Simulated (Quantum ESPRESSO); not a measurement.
# MnCO3: parallel and opposed starts

Wanted: the moments of MnCO3 and the energy of each order that was tried.

Method: LDA; plane waves with GBRV 1.5 LDA potentials, no spin-orbit coupling, in Quantum ESPRESSO 7.5.

**1. Set-up**

The structure is trigonal, space group R3c (No. 161). Conventional cell: a = 4.778 Å, b = 4.778 Å, c = 15.508 Å, α = 90.00°, β = 90.00°, γ = 120.00°. Mn has 6 O at 2.18 to 2.19 Å nearest. Nearest to C lie 3 O at 1.29 Å. O has 1 C at 1.29 Å and 2 Mn at 2.18 to 2.19 Å nearest. Farther neighbours and most contacts between anions are not listed.

The cell comes from Materials Project 2023-11-01, a database of computed structures, and need not be the stable phase.

**2. Run 1, typed as ferro ++**

The signs are those of the starting moments on the seeded atoms, the atoms that are given a moment.

File pw.in:

```
&CONTROL
  calculation = 'scf'
  prefix = 'pwscf'
  outdir = './tmp'
  pseudo_dir = './pseudo'
  disk_io = 'nowf'
/
&SYSTEM
  ibrav = 0
  celldm(1) = 8
  nat = 10
  ntyp = 3
  ecutwfc = 40
  ecutrho = 280
  nbnd = 55
  occupations = 'smearing'
  smearing = 'fd'
  degauss = 0.00367493
  nspin = 2
  starting_magnetization(1) = 0.3
  starting_magnetization(2) = 0
  starting_magnetization(3) = 0
/
&ELECTRONS
  conv_thr = 2d-08
  electron_maxstep = 150
  mixing_beta = 0.3
/
ATOMIC_SPECIES
Mn     54.9380 mn_lda_v1.5.uspp.F.UPF
C      12.0110 c_lda_v1.2.uspp.F.UPF
O      15.9990 o_lda_v1.2.uspp.F.UPF
CELL_PARAMETERS alat
   0.5642953246049    0.3257960575594    1.2210413062477
  -0.5642953246049    0.3257960575594    1.2210413062477
   0.0000000000000   -0.6515921151189    1.2210413062477
ATOMIC_POSITIONS crystal
Mn      0.9898762800    0.9898762800    0.9898762800
Mn      0.4898762800    0.4898762800    0.4898762800
C       0.7403212100    0.7403212100    0.7403212100
C       0.2403212100    0.2403212100    0.2403212100
O       0.2410439500    0.5101445800    0.9694996900
O       0.9694996900    0.2410439500    0.5101445800
O       0.5101445800    0.9694996900    0.2410439500
O       0.4694996900    0.0101445800    0.7410439500
O       0.0101445800    0.7410439500    0.4694996900
O       0.7410439500    0.4694996900    0.0101445800
K_POINTS automatic
6 6 6 0 0 0
```

Run with:

```console
$ OMP_NUM_THREADS=1 mpirun -n 4 pw.x -nk 4 -in pw.in > pw.out
```

The log of the run:

```text
Program PWSCF v.7.5 starts

     Message from routine setup:
     using ibrav=0 with symmetry is DISCOURAGED, use correct ibrav instead

     K-points division:     npool     =       4
     Subspace diagonalization in iterative solution of the eigenvalue problem:

     G-vector sticks info
     --------------------
     sticks:   dense  smooth     PW     G-vecs:    dense   smooth      PW
     Sum        2029    1159    361                54509    23535    4017

     Using Slab Decomposition

     bravais-lattice index     =            0
     lattice parameter (alat)  =       8.0000  a.u.
     unit-cell volume          =     689.6105 (a.u.)^3
     number of atoms/cell      =           10
     number of atomic types    =            3
     number of electrons       =        74.00
     number of Kohn-Sham states=           55
     kinetic-energy cutoff     =      40.0000  Ry
     charge density cutoff     =     280.0000  Ry
     scf convergence threshold =      2.0E-08
     mixing beta               =       0.3000
     number of iterations used =            8  plain     mixing
     Exchange-correlation= SLA  PZ   NOGX NOGC
                           (   1   1   0   0   0   0   0)

     celldm(1)=   8.000000  celldm(2)=   0.000000  celldm(3)=   0.000000
     celldm(4)=   0.000000  celldm(5)=   0.000000  celldm(6)=   0.000000

     crystal axes: (cart. coord. in units of alat)
               a(1) = (   0.564295   0.325796   1.221041 )
               a(2) = (  -0.564295   0.325796   1.221041 )
               a(3) = (   0.000000  -0.651592   1.221041 )

     reciprocal axes: (cart. coord. in units 2 pi/alat)
               b(1) = (  0.886061  0.511567  0.272991 )
               b(2) = ( -0.886061  0.511567  0.272991 )
               b(3) = (  0.000000 -1.023135  0.272991 )

     PseudoPot. # 1 for Mn read from file:
     mn_lda_v1.5.uspp.F.UPF
     Pseudo is Ultrasoft + core correction, Zval = 15.0
     Generated by new atomic code, or converted to UPF format
     Using radial grid of  859 points,  6 beta functions with:
                l(1) =   0
                l(2) =   0
                l(3) =   1
                l(4) =   1
                l(5) =   2
                l(6) =   2
     Q(r) pseudized with  8 coefficients,  rinner =    0.950   0.950   0.950
                                                       0.950   0.950

     PseudoPot. # 2 for C  read from file:
     c_lda_v1.2.uspp.F.UPF
     Pseudo is Ultrasoft + core correction, Zval =  4.0
     Generated by new atomic code, or converted to UPF format
     Using radial grid of  721 points,  4 beta functions with:
                l(1) =   0
                l(2) =   0
                l(3) =   1
                l(4) =   1
     Q(r) pseudized with  8 coefficients,  rinner =    1.100   1.100   1.100

     PseudoPot. # 3 for O  read from file:
     o_lda_v1.2.uspp.F.UPF
     Pseudo is Ultrasoft + core correction, Zval =  6.0
     Generated by new atomic code, or converted to UPF format
     Using radial grid of  737 points,  5 beta functions with:
                l(1) =   0
                l(2) =   0
                l(3) =   1
                l(4) =   1
                l(5) =   2
     Q(r) pseudized with  8 coefficients,  rinner =    0.900   0.900   0.900
                                                       0.900   0.900

     atomic species   valence    mass     pseudopotential
     Mn               15.00    54.93800     Mn( 1.00)
     C                 4.00    12.01100     C ( 1.00)
     O                 6.00    15.99900     O ( 1.00)

     Starting magnetic structure
     atomic species   magnetization
     Mn              0.300
     C               0.000
     O               0.000

      6 Sym. Ops. (no inversion) found ( 3 have fractional translation)

   Cartesian axes

     site n.     atom                  positions (alat units)
         1        Mn     tau(   1) = (  -0.0000000  -0.0000000   3.6260395  )
         2        Mn     tau(   2) = (   0.0000000  -0.0000000   1.7944775  )
         3        C      tau(   3) = (  -0.0000000  -0.0000000   2.7118883  )
         4        C      tau(   4) = (  -0.0000000  -0.0000000   0.8803264  )
         5        O      tau(   5) = (  -0.1518522  -0.3869841   2.1010314  )
         6        O      tau(   6) = (   0.4110642   0.0619842   2.1010314  )
         7        O      tau(   7) = (  -0.2592119   0.3249999   2.1010314  )
         8        O      tau(   8) = (   0.2592119  -0.3265922   1.4905107  )
         9        O      tau(   9) = (  -0.4124431  -0.0611880   1.4905107  )
        10        O      tau(  10) = (   0.1532312   0.3877802   1.4905107  )

     number of k points=    32  Fermi-Dirac smearing, width (Ry)=  0.0037
                       cart. coord. in units 2pi/alat
        k(    1) = (   0.0000000   0.0000000   0.0000000), wk =   0.0046296
        k(    2) = (   0.0000000  -0.1705225   0.0454985), wk =   0.0277778
        k(    3) = (   0.0000000  -0.3410450   0.0909970), wk =   0.0277778
        k(    4) = (   0.0000000   0.5115675  -0.1364955), wk =   0.0138889
        k(    5) = (  -0.1476768  -0.0852612   0.0909970), wk =   0.0277778
        [... 27 further k-points ...]

     Dense  grid:    54509 G-vectors     FFT dimensions: (  60,  60,  60)

     Smooth grid:    23535 G-vectors     FFT dimensions: (  48,  48,  48)

     Check: negative core charge=   -0.000031
     Generating pointlists ...
     new r_m :   0.2128 (alat units)  1.7028 (a.u.) for type    1
     new r_m :   0.1258 (alat units)  1.0068 (a.u.) for type    2
     new r_m :   0.1258 (alat units)  1.0068 (a.u.) for type    3

     Initial potential from superposition of free atoms

     starting charge      72.9998, renormalised to      74.0000
     Starting wfcs are   58 randomized atomic wfcs

     Self-consistent Calculation

     iteration #  1     ecut=    40.00 Ry     beta= 0.30
     Davidson diagonalization with overlap
     ethr =  1.00E-02,  avg # of iterations =  4.8

     total energy              =    -639.07739515 Ry
     estimated scf accuracy    <       1.18887953 Ry

     total magnetization       =    10.00 Bohr mag/cell
     absolute magnetization    =    10.00 Bohr mag/cell

     iteration #  2     ecut=    40.00 Ry     beta= 0.30
     Davidson diagonalization with overlap
     ethr =  1.61E-03,  avg # of iterations =  2.3

     total energy              =    -639.24834774 Ry
     estimated scf accuracy    <       0.08929528 Ry

     total magnetization       =    10.00 Bohr mag/cell
     absolute magnetization    =    10.00 Bohr mag/cell

     iteration #  3     ecut=    40.00 Ry     beta= 0.30
     Davidson diagonalization with overlap
     ethr =  1.21E-04,  avg # of iterations =  7.9

     total energy              =    -639.25274552 Ry
     estimated scf accuracy    <       0.03367054 Ry

     total magnetization       =    10.00 Bohr mag/cell
     absolute magnetization    =    10.00 Bohr mag/cell

     [... further iterations left out ...]

     iteration #  8     ecut=    40.00 Ry     beta= 0.30
     Davidson diagonalization with overlap
     ethr =  2.35E-08,  avg # of iterations =  1.5

     negative rho (up, down):  0.000E+00 2.256E-04

     total energy              =    -639.25452566 Ry
     estimated scf accuracy    <       0.00000115 Ry

     total magnetization       =    10.00 Bohr mag/cell
     absolute magnetization    =    10.00 Bohr mag/cell

     iteration #  9     ecut=    40.00 Ry     beta= 0.30
     Davidson diagonalization with overlap
     ethr =  1.56E-09,  avg # of iterations =  2.5

     negative rho (up, down):  0.000E+00 2.253E-04

     total energy              =    -639.25452601 Ry
     estimated scf accuracy    <       0.00000036 Ry

     total magnetization       =    10.00 Bohr mag/cell
     absolute magnetization    =    10.00 Bohr mag/cell

     iteration # 10     ecut=    40.00 Ry     beta= 0.30
     Davidson diagonalization with overlap
     ethr =  4.90E-10,  avg # of iterations =  2.1

     negative rho (up, down):  0.000E+00 2.247E-04

     total energy              =    -639.25452612 Ry
     estimated scf accuracy    <       0.00000003 Ry

     total magnetization       =    10.00 Bohr mag/cell
     absolute magnetization    =    10.00 Bohr mag/cell

     iteration # 11     ecut=    40.00 Ry     beta= 0.30
     Davidson diagonalization with overlap
     ethr =  3.50E-11,  avg # of iterations =  2.1

     negative rho (up, down):  0.000E+00 2.239E-04

     Magnetic moment per site  (integrated on atomic sphere of radius R)
     atom   1 (R=0.213)  charge= 12.4927  magn=  4.1650
     atom   2 (R=0.213)  charge= 12.4927  magn=  4.1650
     atom   3 (R=0.126)  charge=  1.3139  magn=  0.0222
     atom   4 (R=0.126)  charge=  1.3139  magn=  0.0222
     atom   5 (R=0.126)  charge=  3.3141  magn=  0.0520
     atom   6 (R=0.126)  charge=  3.3141  magn=  0.0520
     atom   7 (R=0.126)  charge=  3.3141  magn=  0.0520
     atom   8 (R=0.126)  charge=  3.3141  magn=  0.0520
     atom   9 (R=0.126)  charge=  3.3141  magn=  0.0520
     atom  10 (R=0.126)  charge=  3.3141  magn=  0.0520

     End of self-consistent calculation

     [... lines left out ...]
     the Fermi energy is     8.9680 ev

!    total energy              =    -639.25452614 Ry
     estimated scf accuracy    <          8.4E-09 Ry
     smearing contrib. (-TS)   =      -0.00000001 Ry
     internal energy E=F+TS    =    -639.25452612 Ry

     The total energy is F=E-TS. E is the sum of the following terms:
     one-electron contribution =    -327.00367404 Ry
     hartree contribution      =     198.16652500 Ry
     xc contribution           =    -103.21688432 Ry
     ewald contribution        =    -407.20049276 Ry

     total magnetization       =    10.00 Bohr mag/cell
     absolute magnetization    =    10.00 Bohr mag/cell

     convergence has been achieved in  11 iterations

=------------------------------------------------------------------------------=
   JOB DONE.
=------------------------------------------------------------------------------=
```

Elapsed: 88 s, on 4 MPI ranks of Arm Neoverse V1, shared host; peak memory 0.74 GiB; 5.9 min of CPU time.

Spin moment in the atom's sphere by atom:

| atom | spin moment in the atom's sphere (μB) |
| --- | --- |
| Mn1 | 4.17 |
| Mn2 | 4.17 |
| C3 | 0.02 |
| C4 | 0.02 |
| O5 | 0.05 |
| O6 | 0.05 |
| O7 | 0.05 |
| O8 | 0.05 |
| O9 | 0.05 |
| O10 | 0.05 |

Read from the output:

```yaml
smearing_term_ts: 1.44e-7 eV
magnetization: 10 μB
absolute_magnetization: 10 μB
final_state: ferromagnetic
```

Spin density in the ac plane of the conventional cell at fractional y = 0.000, with atoms of Mn and C and O within 0.2 Å of it.

Ten even steps from '0' (0.0 e/Å³) to '9' (5.1 e/Å³), each cell a mean:
```
94000000000027
00000000000000
00000000000000
00000000000000
00000000000000
00000000000000
00000000000000
00000000000000
00000000000000
00000000000000
00000000000000
73000000000015
94000000000027
00000000000000
00000000000000
00000000000000
00000000000000
00000000000000
00000000000000
00000000000000
00000000000000
00000000000000
00000000000000
73000000000015
```
Columns run along a (4.8 Å), rows up along c (15.5 Å), edges of the conventional cell, whose origin can differ from the input's. Atoms in or near the plane, at fractional coordinates: Mn at (0.00, 0.99), Mn at (0.00, 0.49), C at (0.00, 0.74), C at (0.00, 0.24), O at (0.27, 0.24), O at (0.73, 0.74).

Valence density in the ac plane of the conventional cell at fractional y = 0.000, with atoms of Mn and C and O within 0.2 Å of it. It is the smooth field of the valence electrons, not physical close to the nuclei.

Ten steps, logarithmic in the rise over the least value, from '_' (0 e/Å³) to '@' (13 e/Å³), each cell a mean:
```
@@%%==::::::....____..::**@@
==--::==**##++--..____..::--
____::==**##**--..__________
______..::--::..____________
....____________..::::::....
====--..______..==**##**++++
====--..______::==##%%##++++
::::..________..::------::::
______..::::::..____________
____..==**##++--..__________
::::::==**##**--..____....::
@@%%==::----::..______::**@@
@@%%==..______..::::::--**@@
==--..______::==****++--::==
__________..::++####++--..__
____________..::----::..____
......::::....__________....
==++**####++::______..::--==
==++**####**--..____..::==++
::::::----::..________....::
____________....::::..______
____________::==****++::..__
::::..______::++####++--::::
@@##==..______::----::--**@@
```
Columns run along a (4.8 Å), rows up along c (15.5 Å), edges of the conventional cell, whose origin can differ from the input's. Atoms in or near the plane, at fractional coordinates: Mn at (0.00, 0.99), Mn at (0.00, 0.49), C at (0.00, 0.74), C at (0.00, 0.24), O at (0.27, 0.24), O at (0.73, 0.74).

(Part 1 of 2 ends here.)

[Logs and program files are shortened in this print: banners, set-up blocks, solver, clock and traceback lines can be left out without a mark of their own.]

[Logs are printed without paths, hosts, clocks, repeated set-up lines and the standing remarks that a program may print on its own settings, such as how far it seeks lower states.]

[Hosts, paths, dates, database ids (printed as entryN), source tags and the programs' standing remarks are cut or masked in the printed files.]

[Where a cell is said to come from a database of computed structures, the database is the Materials Project.]
